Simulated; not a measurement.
## Charge state +1 of Sb_Li in LiTaF6 (R-3)

Aim: the structure, spin and electronic states of Sb_Li in LiTaF6 (R-3) with charge +1. The model is a cell of 64 host atoms with 1 Li taken out and 1 Sb put in.

Calculated with an electronic-structure code; plane-wave PAW DFT, LDA; relaxation and single points of a defect supercell at fixed charge in a uniform background.

**1. Starting point**

The cell holds 64 atoms: 7 Li, 8 Ta, 48 F and 1 Sb. Its edges and angles: a = 10.633 Å, b = 10.633 Å, c = 10.633 Å, α = 56.4°, β = 56.4°, γ = 56.4°. It derives from LiTaF6 (space group R-3). Nearest the centre at fractional (0.250, 0.750, 0.750): Sb25 at 0.00 Å, F28 at 1.95 Å, F31 at 1.95 Å, F30 at 1.95 Å, F32 at 1.95 Å, F29 at 1.95 Å, F27 at 1.95 Å, F47 at 3.65 Å. The cell carries charge +1.

Structure file:

```xyz
64
Lattice="5.0267 2.9022 8.9092 -5.0267 2.9022 8.9092 0.0000 -5.8043 8.9092" Properties=species:S:1:pos:R:3 pbc="T T T"
Li    0.0000    0.0000    6.6819
Ta    0.0000    0.0000    0.0000
F     0.9809   -1.2412    7.8146
F    -1.5653   -0.2289    7.8146
F     0.5844    1.4701    7.8146
F    -0.9809    1.2412    5.5492
F     1.5653    0.2289    5.5492
F    -0.5844   -1.4701    5.5492
Li    0.0000   -2.9022   11.1365
Ta    0.0000   -2.9022    4.4546
F     0.9809   -4.1433   12.2692
F    -1.5653   -3.1311   12.2692
F     0.5844   -1.4321   12.2692
F    -0.9809   -1.6610   10.0038
F     1.5653   -2.6733   10.0038
F    -0.5844   -4.3722   10.0038
Li   -2.5134    1.4511   11.1365
Ta   -2.5134    1.4511    4.4546
F    -1.5325    0.2099   12.2692
F    -4.0787    1.2222   12.2692
F    -1.9289    2.9211   12.2692
F    -3.4942    2.6923   10.0038
F    -0.9480    1.6800   10.0038
F    -3.0978   -0.0190   10.0038
Sb   -2.5134   -1.4511   15.5911
Ta   -2.5134   -1.4511    8.9092
F    -1.5325   -2.6923   16.7239
F    -4.0787   -1.6800   16.7239
F    -1.9289    0.0190   16.7239
F    -3.4942   -0.2099   14.4584
F    -0.9480   -1.2222   14.4584
F    -3.0978   -2.9211   14.4584
Li    2.5134    1.4511   11.1365
Ta    2.5134    1.4511    4.4546
F     3.4942    0.2099   12.2692
F     0.9480    1.2222   12.2692
F     3.0978    2.9211   12.2692
F     1.5325    2.6923   10.0038
F     4.0787    1.6800   10.0038
F     1.9289   -0.0190   10.0038
Li    2.5134   -1.4511   15.5911
Ta    2.5134   -1.4511    8.9092
F     3.4942   -2.6923   16.7239
F     0.9480   -1.6800   16.7239
F     3.0978    0.0190   16.7239
F     1.5325   -0.2099   14.4584
F     4.0787   -1.2222   14.4584
F     1.9289   -2.9211   14.4584
Li    0.0000    2.9022   15.5911
Ta    0.0000    2.9022    8.9092
F     0.9809    1.6610   16.7239
F    -1.5653    2.6733   16.7239
F     0.5844    4.3722   16.7239
F    -0.9809    4.1433   14.4584
F     1.5653    3.1311   14.4584
F    -0.5844    1.4321   14.4584
Li    0.0000    0.0000   20.0457
Ta    0.0000    0.0000   13.3638
F     0.9809   -1.2412   21.1785
F    -1.5653   -0.2289   21.1785
F     0.5844    1.4701   21.1785
F    -0.9809    1.2412   18.9130
F     1.5653    0.2289   18.9130
F    -0.5844   -1.4701   18.9130
```

The host's dielectric constants go in as inputs: 2.33 for the electrons alone, (6.24, 6.24, 6.42) with the ions, computed on the host (DFPT, LDA).

The cell's shortest repeat is 10.1 Å.

The run is spin-polarised, with the moment locked to 1 μB.

**2. Relaxation, LDA**

The atoms start from small random displacements, which break the site symmetry. Forces are taken at one point at (¼, ¼, ¼). The cell holds 1 electron fewer than the neutral one, with a uniform background that keeps it neutral on the whole. The electron count is odd, so at least one spin is unpaired; this run locks the moment at 1 μB.

Input file qp1_M1.relax/input.yaml:

```yaml
crystal:
  lattice:
    - [2.51335179, 1.45108435, 4.45460915]
    - [-2.51335179, 1.45108435, 4.45460915]
    - [0.0, -2.90216864, 4.45460916]
  atoms:
    - { symbol: Li, position: [0.5, 0.5, 0.5] }
    - { symbol: Ta, position: [0.0, 0.0, 0.0] }
    - { symbol: F, position: [0.63733925, 0.24706806, 0.86987386] }
    - { symbol: F, position: [0.24706806, 0.86987386, 0.63733925] }
    - { symbol: F, position: [0.86987386, 0.63733925, 0.24706806] }
    - { symbol: F, position: [0.36266075, 0.75293194, 0.13012614] }
    - { symbol: F, position: [0.75293194, 0.13012614, 0.36266075] }
    - { symbol: F, position: [0.13012614, 0.36266075, 0.75293194] }
  supercell: [2, 2, 2]
  defects: [{ substitution: { at: 24, symbol: Sb } }]
total_charge: 1
basis:
  ecutwfc: 420
  xc_grid: 2
hamiltonian:
  xc: lda
kpoints:
  mp_grid: { grid: [1, 1, 1], shift: [0.25, 0.25, 0.25] }
magnetization:
  spin_polarized: true
  initial_magnetization: 1
  spin_locking: { lock_magnetization: hard }
scf:
  occupations: { method: fixed }
  max_iter: 60
output:
  forces: true
  charged_corrections: { epsilon: 2.33, static_epsilon: [6.24, 6.24, 6.42] }
relax:
  f_tol: 0.02
  max_steps: 80
  random_displacement: { seed: 6160 }
checkpoint:
  write: "../qp1_M1.relax.run"
  compress: false
  write_wavefunctions: true
  write_every: 100000
```

Run with:

```console
$ dft run input.yaml --threads 4 --pin off --max-ram 6594MiB --backend cpu --events-out ev --progress --plain --runs-dir out
```

Numbers of over 12 decimals in the logs are rounded to 6 here.

What it wrote:

```text
[... repeated set-up lines and file paths are left out, and long positions are rounded to six places ...]
Engine: dft, x86_64-unknown-linux-gnu
Pseudopotentials: kind: paw
Pseudopotential: Li, paw, valence charge 3, recommended cutoff 420 eV (normal), Li.paw
Pseudopotential: Ta, paw, valence charge 13, recommended cutoff 420 eV (normal), Ta.paw
Pseudopotential: F, paw, valence charge 7, recommended cutoff 420 eV (normal), F.paw
Pseudopotential: Sb, paw, valence charge 15, recommended cutoff 420 eV (normal), Sb.paw
Functional definition: SPW92
  exchange = slater_x
  correlation = pw_c
Crystal: 64 atoms, lattice volume = 779.824 Å³
Basis set: ecut = 420 eV, 15251 PW (Γ), exchange–correlation on 144×144×144 points (8 copies of the dense FFT grid, shifted against one another)
Bands: 302, of which v1, the nominal top of the filled ones, is band 238 counted from 1 (237 counted from 0)
Symmetry: 1 space group operations
k-points: 1
Non-local potential: Li, projectors of the file, l = 0: 3, l = 1: 2, l = 2: 1
Non-local potential: Ta, projectors of the file, l = 0: 3, l = 1: 2, l = 2: 2, l = 3: 1
Non-local potential: F, projectors of the file, l = 0: 2, l = 1: 2, l = 2: 1
Non-local potential: Sb, projectors of the file, l = 0: 2, l = 1: 2, l = 2: 2, l = 3: 2
PAW form: soft (Blöchl's): semilocal exchange-correlation on the pseudo side does not see the compensation charge
PAW frozen core: Ta, regenerated for the run's functional, and the local potential with it (the file was generated under x = pbe(κ = 0.804, μ = 0.219515), c = pbe(β = 0.066725))
PAW frozen core: F, regenerated for the run's functional, and the local potential with it (the file was generated under x = pbe(κ = 0.804, μ = 0.219515), c = pbe(β = 0.066725))
PAW frozen core: Sb, regenerated for the run's functional, and the local potential with it (the file was generated under x = pbe(κ = 0.804, μ = 0.219515), c = pbe(β = 0.066725))
PAW one-centre angular grid: Li, 110 points (default); XC on 64 Gauss nodes
PAW one-centre angular grid: Ta, 590 points (default); XC on 64 Gauss nodes
PAW one-centre angular grid: F, 110 points (default); XC on 64 Gauss nodes
PAW one-centre angular grid: Sb, 590 points (default); XC on 64 Gauss nodes
Initial density: superposition of atomic densities (chi_scale 0.1, normalization cell, long waves kept (reshape's long-wave potential 0.46 eV rms))
Starting moments: Σ|m| = 1 μB on 64 of 64 sites
Initial wavefunctions: pseudopotential atomic-orbital guess
Functional: x = slater, c = lda
SCF iter   1: F=—  HF=-123394.956734 eV  |F-HF|=—  |Δ(HF+E_count)|=         —  Δρ=4.27e-2 (↑4.27e-2 ↓3.99e-2)  dr2=7.10e1  dr2_m=2.50e-1  M=1.000 μB ∫|m|=1.051 μB  β_m=0.30  ethr=3.10e-3  ⟨swp⟩=4.0  Hψ=2294  notcnv=0  defer=120
preconditioner: auto → Resta (q_TF=auto, 2.512 Å⁻¹)  ε∞=4.0  [insulator: Δε(μ)=0.060 eV  Ē_g=15.126 eV  n_scr=198 (ndim 8)  ℏωp=26.1 eV  f_vac=0.068  ε∞_Penn≈4.0]
spin=Collinear: Resta preconditioning applied to the charge; magnetization (m = ρ↑ − ρ↓) channel mixes plain (no charge-response kernel on spin).
SCF iter   2: F=—  HF=-123381.331032 eV  |F-HF|=—  |Δ(HF+E_count)|=    1.36e1  Δρ=2.27e-2 (↑2.27e-2 ↓2.06e-2)  dr2=1.84e1  dr2_m=1.59e-1  M=1.000 μB ∫|m|=1.050 μB  β_m=0.40  ethr=3.10e-3  ⟨swp⟩=3.0  Hψ=1064  notcnv=0  defer=122
SCF iter   3: F=—  HF=-123376.781103 eV  |F-HF|=—  |Δ(HF+E_count)|=    4.55e0  Δρ=1.68e-2 (↑1.68e-2 ↓1.01e-2)  dr2=7.74e0  dr2_m=3.19e-1  M=1.000 μB ∫|m|=1.070 μB  β_m=0.42  ethr=3.10e-3  ⟨swp⟩=3.0  Hψ=1054  notcnv=0  defer=123
SCF iter   4: F=—  HF=-123375.453705 eV  |F-HF|=—  |Δ(HF+E_count)|=    1.33e0  Δρ=1.53e-2 (↑1.53e-2 ↓5.13e-3)  dr2=5.04e0  dr2_m=3.67e-1  M=1.000 μB ∫|m|=1.095 μB  β_m=0.45  ethr=1.63e-3  ⟨swp⟩=3.0  Hψ=1548  notcnv=0  defer=119
SCF iter   5: F=—  HF=-123375.136134 eV  |F-HF|=—  |Δ(HF+E_count)|=   3.18e-1  Δρ=1.31e-2 (↑1.31e-2 ↓3.16e-3)  dr2=3.76e0  dr2_m=2.83e-1  M=1.000 μB ∫|m|=1.089 μB  β_m=0.41  ethr=1.06e-3  ⟨swp⟩=3.5  Hψ=1498  notcnv=0  defer=115
SCF iter   6: F=—  HF=-123374.953323 eV  |F-HF|=—  |Δ(HF+E_count)|=   1.83e-1  Δρ=8.53e-3 (↑8.53e-3 ↓2.12e-3)  dr2=1.52e0  dr2_m=1.18e-1  M=1.000 μB ∫|m|=1.070 μB  β_m=0.37  ethr=7.92e-4  ⟨swp⟩=2.5  Hψ=1151  notcnv=0  defer=119
SCF iter   7: F=—  HF=-123374.838385 eV  |F-HF|=—  |Δ(HF+E_count)|=   1.15e-1  Δρ=7.86e-3 (↑7.86e-3 ↓1.47e-3)  dr2=1.22e0  dr2_m=1.04e-1  M=1.000 μB ∫|m|=1.070 μB  β_m=0.68  ethr=3.20e-4  ⟨swp⟩=2.0  Hψ=498  notcnv=0  defer=120
SCF iter   8: F=—  HF=-123374.862970 eV  |F-HF|=—  |Δ(HF+E_count)|=   2.46e-2  Δρ=7.85e-3 (↑7.85e-3 ↓1.27e-3)  dr2=1.15e0  dr2_m=1.07e-1  M=1.000 μB ∫|m|=1.068 μB  β_m=0.62  ethr=2.56e-4  ⟨swp⟩=3.0  Hψ=1303  notcnv=0  defer=119
SCF iter   9: F=—  HF=-123374.864571 eV  |F-HF|=—  |Δ(HF+E_count)|=   1.60e-3  Δρ=1.02e-2 (↑1.02e-2 ↓6.76e-4)  dr2=2.10e0  dr2_m=1.85e-1  M=1.000 μB ∫|m|=1.081 μB  β_m=0.62  ethr=2.42e-4  ⟨swp⟩=3.0  Hψ=500  notcnv=0  defer=123
SCF iter  10: F=—  HF=-123374.869161 eV  |F-HF|=—  |Δ(HF+E_count)|=   4.59e-3  Δρ=1.15e-2 (↑1.15e-2 ↓5.17e-4)  dr2=2.56e0  dr2_m=2.37e-1  M=1.000 μB ∫|m|=1.095 μB  β_m=0.64  ethr=2.42e-4  ⟨swp⟩=2.5  Hψ=501  notcnv=0  defer=123
SCF iter  11: F=—  HF=-123374.812930 eV  |F-HF|=—  |Δ(HF+E_count)|=   5.62e-2  Δρ=7.17e-3 (↑7.17e-3 ↓5.66e-4)  dr2=9.68e-1  dr2_m=9.16e-2  M=1.000 μB ∫|m|=1.065 μB  β_m=0.68  ethr=2.42e-4  ⟨swp⟩=2.0  Hψ=661  notcnv=0  defer=113
SCF iter  12: F=—  HF=-123374.787546 eV  |F-HF|=—  |Δ(HF+E_count)|=   2.54e-2  Δρ=4.33e-3 (↑4.33e-3 ↓4.39e-4)  dr2=3.59e-1  dr2_m=3.34e-2  M=1.000 μB ∫|m|=1.056 μB  β_m=0.64  ethr=2.04e-4  ⟨swp⟩=1.0  Hψ=502  notcnv=0  defer=111
SCF iter  13: F=—  HF=-123374.764140 eV  |F-HF|=—  |Δ(HF+E_count)|=   2.34e-2  Δρ=2.49e-3 (↑2.49e-3 ↓3.87e-4)  dr2=1.16e-1  dr2_m=1.07e-2  M=1.000 μB ∫|m|=1.051 μB  β_m=0.63  ethr=7.56e-5  ⟨swp⟩=3.0  Hψ=509  notcnv=0  defer=122
SCF iter  14: F=—  HF=-123374.760023 eV  |F-HF|=—  |Δ(HF+E_count)|=   4.12e-3  Δρ=1.10e-3 (↑1.10e-3 ↓1.08e-4)  dr2=1.97e-2  dr2_m=2.18e-3  M=1.000 μB ∫|m|=1.050 μB  β_m=0.82  ethr=2.44e-5  ⟨swp⟩=3.0  Hψ=507  notcnv=0  defer=124
SCF iter  15: F=—  HF=-123374.759855 eV  |F-HF|=—  |Δ(HF+E_count)|=   1.67e-4  Δρ=1.00e-3 (↑1.00e-3 ↓2.04e-4)  dr2=1.95e-2  dr2_m=1.74e-3  M=1.000 μB ∫|m|=1.049 μB  β_m=0.72  ethr=4.15e-6  ⟨swp⟩=2.0  Hψ=584  notcnv=0  defer=124
SCF iter  16: F=—  HF=-123374.758989 eV  |F-HF|=—  |Δ(HF+E_count)|=   8.67e-4  Δρ=3.56e-4 (↑3.56e-4 ↓8.45e-5)  dr2=2.27e-3  dr2_m=2.09e-4  M=1.000 μB ∫|m|=1.050 μB  β_m=0.60  ethr=4.11e-6  ⟨swp⟩=1.5  Hψ=582  notcnv=0  defer=117
[...]
relax step   3: F+E_penalty+E_count = -123380.66999920 eV  Δ(F+E_penalty+E_count) = -7.277e-1 eV  max|allowed force component| = 4.418e-1 eV/Å  Δτ_max = 0.2000 Å  (9 SCF iters, dr2 threshold 1.00e-4 eV, accepted)
relax step   4: F+E_penalty+E_count = -123380.79740369 eV  Δ(F+E_penalty+E_count) = -1.274e-1 eV  max|allowed force component| = 3.291e-1 eV/Å  Δτ_max = 0.2000 Å  (8 SCF iters, dr2 threshold 1.42e-5 eV, accepted)
relax step   5: F+E_penalty+E_count = -123380.86276054 eV  Δ(F+E_penalty+E_count) = -6.536e-2 eV  max|allowed force component| = 1.397e-1 eV/Å  Δτ_max = 0.2000 Å  (7 SCF iters, dr2 threshold 1.27e-5 eV, accepted)
relax step   6: F+E_penalty+E_count = -123380.86361627 eV  Δ(F+E_penalty+E_count) = -8.557e-4 eV  max|allowed force component| = 1.333e-1 eV/Å  Δτ_max = 0.1127 Å  (7 SCF iters, dr2 threshold 3.52e-6 eV, accepted)
relax step   7: F+E_penalty+E_count = -123380.88072644 eV  Δ(F+E_penalty+E_count) = -1.711e-2 eV  max|allowed force component| = 3.220e-2 eV/Å  Δτ_max = 0.0837 Å  (7 SCF iters, dr2 threshold 3.20e-6 eV, accepted)
relax step   8: F+E_penalty+E_count = -123380.88163489 eV  Δ(F+E_penalty+E_count) = -9.085e-4 eV  max|allowed force component| = 2.117e-2 eV/Å  Δτ_max = 0.0131 Å  (7 SCF iters, accepted)
relax step   9: F+E_penalty+E_count = -123380.88166880 eV  Δ(F+E_penalty+E_count) = -3.390e-5 eV  max|allowed force component| = 2.390e-2 eV/Å  Δτ_max = 0.0233 Å  (8 SCF iters, accepted)
SCF iter   1: F=—  HF=-123380.883651 eV  |F-HF|=—  |Δ(HF+E_count)|=         —  Δρ=3.18e-4 (↑2.85e-4 ↓3.18e-4)  dr2=1.79e-3  dr2_m=4.68e-5  M=1.000 μB ∫|m|=1.038 μB  β_m=0.30  ethr=4.45e-6  ⟨swp⟩=5.0  Hψ=1202  notcnv=0  defer=125
SCF iter   2: F=—  HF=-123380.883321 eV  |F-HF|=—  |Δ(HF+E_count)|=   3.30e-4  Δρ=2.08e-4 (↑1.89e-4 ↓2.08e-4)  dr2=6.87e-4  dr2_m=2.14e-5  M=1.000 μB ∫|m|=1.038 μB  β_m=0.53  ethr=3.78e-7  ⟨swp⟩=2.0  Hψ=1034  notcnv=0  defer=124
SCF iter   3: F=—  HF=-123380.883145 eV  |F-HF|=—  |Δ(HF+E_count)|=   1.76e-4  Δρ=3.97e-5 (↑3.97e-5 ↓3.75e-5)  dr2=2.15e-5  dr2_m=6.25e-7  M=1.000 μB ∫|m|=1.038 μB  β_m=0.61  ethr=1.45e-7  ⟨swp⟩=3.0  Hψ=1084  notcnv=0  defer=105
SCF iter   4: F=—  HF=-123380.882012 eV  |F-HF|=—  |Δ(HF+E_count)|=   1.13e-3  Δρ=1.62e-5 (↑1.62e-5 ↓1.56e-5)  dr2=4.99e-6  dr2_m=2.93e-8  M=1.000 μB ∫|m|=1.038 μB  β_m=0.61  ethr=4.53e-9  ⟨swp⟩=2.0  Hψ=896  notcnv=0  defer=105
SCF iter   5: F=—  HF=-123380.882011 eV  |F-HF|=—  |Δ(HF+E_count)|=   7.11e-7  Δρ=3.34e-6 (↑3.04e-6 ↓3.34e-6)  dr2=4.16e-7  dr2_m=3.92e-9  M=1.000 μB ∫|m|=1.038 μB  β_m=0.77  ethr=1.05e-9  ⟨swp⟩=2.0  Hψ=892  notcnv=0  defer=105
SCF iter   6: F=-123380.882011 eV  HF=-123380.882011 eV  |F-HF|=3.56e-8  |Δ(HF+E_count)|=   4.41e-8  Δρ=1.72e-6 (↑1.70e-6 ↓1.72e-6)  dr2=6.75e-8  dr2_m=4.66e-10  M=1.000 μB ∫|m|=1.038 μB  ethr=2.11e-11  ⟨swp⟩=4.0  Hψ=1687  notcnv=0
SCF 10 converged in 6 iterations: F = -123380.882011 eV  dr2 = 6.75e-8
relax step  10: F+E_penalty+E_count = -123380.88201139 eV  Δ(F+E_penalty+E_count) = -3.426e-4 eV  max|allowed force component| = 1.263e-2 eV/Å  Δτ_max = 0.0086 Å  (6 SCF iters, accepted)
NSCF: frozen V_eff on 1 k-points
the band table was solved once a step of the walk had ended and its energy, with any forces and stress, was formed, with the checks that follow a solve (2512 applications of the Hamiltonian). They found nothing against the state; [...]
SCF converged after 6 iterations
Stability checked in part: among states of this total moment the steps that led to this state did not find it unstable. No probe was made; neither looks for a lower state of another moment (fixed_total_moment; see scf.lower_state_search)
Magnetization: 1.0000 μB (238.0000 up, 237.0000 down)
Absolute magnetization: 1.0430 μB (∫|ρ↑−ρ↓|, with the PAW one-centre terms)
Spin contamination: 0.0007 ħ² per cell (⟨S²⟩ above its minimum at these occupations)
Per-site moments (μB) at R_I (Å): [(4.73088020580387e-6, 0.797029), (0.018044, 0.773583), (-0.000326202, 0.781145), [... 61 left out ...]
Free energy (F): -123380.882011 eV
Harris-Foulkes:  -123380.882011 eV  (|F-HF|=3.56e-8)
Internal energy: -123380.882011 eV  (E = F + TS)
E sigma→0 (E₀):  -123380.882011 eV
Fermi energy:    6.960599 (↑ 6.960599, ↓ 2.482714) eV
--- Per-component energies (eV) ---
  E_band       = -5179.381852
  E_kinetic    = 13082.513641
  E_local      = -40910.917638  (includes V_loc(G=0)·N_el)
  E_nonlocal   = 3927.794625
  E_hartree    = 15039.792058
  E_xc         = -5655.248016
  E_vxc        = -6626.600546  (∫ρ·V_xc dr)
  E_paw        = -78746.062691  (= ΣΔE_a)
  E_vpaw       = -4731.853608  (= ΣTr[D̂ρ^β])
  E_aug_tail   = 0.097986  (compensation charges beyond the density's cutoff)
  E_ewald      = -30126.918106
  E_core_change = 8.066128  (= ΣΔE_core)
  E_smearing   = -0.000000  (= −TS)
  E_closure    = 0.000000  (closes the sum)
  E_deformation_potential = 12.657988  (in the stress; not in F)
  Σ components = -123380.882011   (vs F -123380.882011, Δ=0.00e0)
--- Forces (eV/Å), atoms counted from 1 ---
  atom   1  Li     0.00120184    -0.00073029    -0.00094927
  atom   2  Ta    -0.00084462     0.01099247    -0.00549957
  [... 3 atoms left out ...]
  atom   6  F     -0.00166464    -0.00037340     0.00103840
  [... 18 atoms left out ...]
  atom  25  Sb    -0.00449090     0.00996366    -0.00251159
  [... 1 atom left out ...]
  atom  27  F      0.00493628    -0.00380463     0.00508272
  atom  28  F     -0.00042038    -0.00380300     0.00227062
  atom  29  F     -0.00280548     0.00178676     0.00365306
  atom  30  F     -0.00039357    -0.00439920     0.00227043
  atom  31  F      0.00140869    -0.00107912     0.00056131
  atom  32  F     -0.00319423     0.00766553     0.00816900
  [... 14 atoms left out ...]
  atom  47  F     -0.00133030     0.00090184    -0.00101608
  [... 8 atoms left out ...]
  atom  56  F      0.00142430    -0.00010132    -0.00041103
  [... 8 atoms left out ...]
  max |Σ_I F_I| component: 3.21e-5 eV/Å
--- Charged-cell corrections in eV (Makov–Payne, q = +1.000 e, ε = [6.240, 6.240, 6.420]) ---
  F (periodic)     = -123380.882011  (uncorrected; the corrections below are reported, never added to it)
  E_corr1          = +0.358396  (monopole, q²α_M/2ε̄L, of the cell on which ε is isotropic)
  F Makov-Payne    = -123380.523616  (F + E_corr1; no measured alignment; for a localised charge, not one spread in a band: unchecked)
  no potential alignment in this run, which stands beside a crystal: run the host's input off dft write-host-input, and read the two finished runs by dft place-levels (neither reads a slab, a wire or a sheet, whose cell leaves a vacuum)
--- Band table (eV) ---
  k-point 0 ↑: bands = ["-64.7219", "-64.7173", "-64.7038", "-64.6953", [... 294 left out ...] "15.1638", "15.1783", "15.2497", "15.2866"]
  k-point 0 ↓: bands = ["-64.7056", "-64.7002", "-64.6853", "-64.6767", [... 294 left out ...] "15.2429", "15.2527", "15.2719", "15.4033"]
--- Relaxed structure (10 steps of the walk, 10 accepted, 0 SCFs on fresh bases) ---
  F+E_penalty+E_count = -123380.88201139 eV   max|allowed force component| = 1.263e-2 eV/Å
  atoms:
    - { symbol: Li, position: [0.249630, 0.249620, 0.251240] }
    - { symbol: Ta, position: [-0.018010, 0.012028, 0.013377] }
    [... 3 atoms left out ...]
    - { symbol: F, position: [0.175764, 0.383750, 0.066310] }
    [... 18 atoms left out ...]
    - { symbol: Sb, position: [0.248828, 0.749522, 0.750768] }
    [... 1 atom left out ...]
    - { symbol: F, position: [0.308189, 0.584842, 0.977136] }
    - { symbol: F, position: [0.080732, 0.974628, 0.813135] }
    - { symbol: F, position: [0.481256, 0.807871, 0.580092] }
    - { symbol: F, position: [0.191860, 0.914477, 0.522645] }
    - { symbol: F, position: [0.418607, 0.525111, 0.688819] }
    - { symbol: F, position: [0.017061, 0.691097, 0.923644] }
    [... 14 atoms left out ...]
    - { symbol: F, position: [0.884623, 0.063857, 0.677396] }
    [... 8 atoms left out ...]
    - { symbol: F, position: [0.564413, 0.677274, 0.382178] }
    [... 8 atoms left out ...]
```

The job ended after 2.2 min (4 threads of Intel Xeon Platinum 8488C (Sapphire Rapids), shared host; peak memory 2.8 GiB; 8.6 min of CPU time).

The steps of the relaxation:

| step | energy less that of the first step (eV) | largest force component (eV/Å) |
| --- | --- | --- |
| 1 | 0.0000 | 4.7903 |
| 2 | -5.1846 | 1.2925 |
| 3 | -5.9123 | 0.4418 |
| 4 | -6.0397 | 0.3291 |
| 5 | -6.1050 | 0.1397 |
| 6 | -6.1059 | 0.1333 |
| 7 | -6.1230 | 0.0322 |
| 8 | -6.1239 | 0.0212 |
| 9 | -6.1239 | 0.0239 |
| 10 | -6.1243 | 0.0126 |

The atoms that moved most (Å, from the sites as typed, ahead of the random displacement, the mean shift of all atoms taken out):

| atom | dx | dy | dz | length |
| --- | --- | --- | --- | --- |
| F32 | -0.290 | -0.376 | 0.077 | 0.481 |
| F29 | 0.287 | 0.364 | -0.073 | 0.470 |
| F28 | -0.414 | 0.032 | -0.079 | 0.423 |
| F30 | -0.138 | 0.396 | 0.052 | 0.423 |
| F31 | 0.413 | -0.028 | 0.084 | 0.422 |
| F27 | 0.142 | -0.379 | -0.064 | 0.410 |
| F55 | 0.039 | -0.259 | -0.099 | 0.280 |
| F52 | -0.039 | 0.251 | 0.097 | 0.272 |

The largest force component ends at 0.0126 eV/Å, within the tolerance of 0.02 eV/Å. The energy fell by 6.12 eV, counted from the randomly displaced start.

Neighbours of Sb25 at the end:

| atom | distance (Å) |
| --- | --- |
| F31 | 2.246 |
| F27 | 2.248 |
| F30 | 2.252 |
| F28 | 2.253 |
| F32 | 2.293 |
| F29 | 2.297 |
| F47 | 3.594 |
| F6 | 3.607 |
| F3 | 3.608 |
| F44 | 3.614 |
| F56 | 3.625 |
| F53 | 3.631 |

(Continued in part 2 of 2.)

[Logs are printed without paths, hosts, clocks, repeated set-up lines and the standing remarks that a program may print on its own settings, such as how far it seeks lower states.]

[Hosts, paths, dates, database ids (printed as entryN), source tags and the programs' standing remarks are cut or masked in the printed files.]

[A defect's name tells the site on which it was built; relaxed atoms can leave that site.]

[For some hosts the program warned that the k-mesh of the response run may be too coarse for force constants and the static dielectric constant; such warnings are not shown here.]
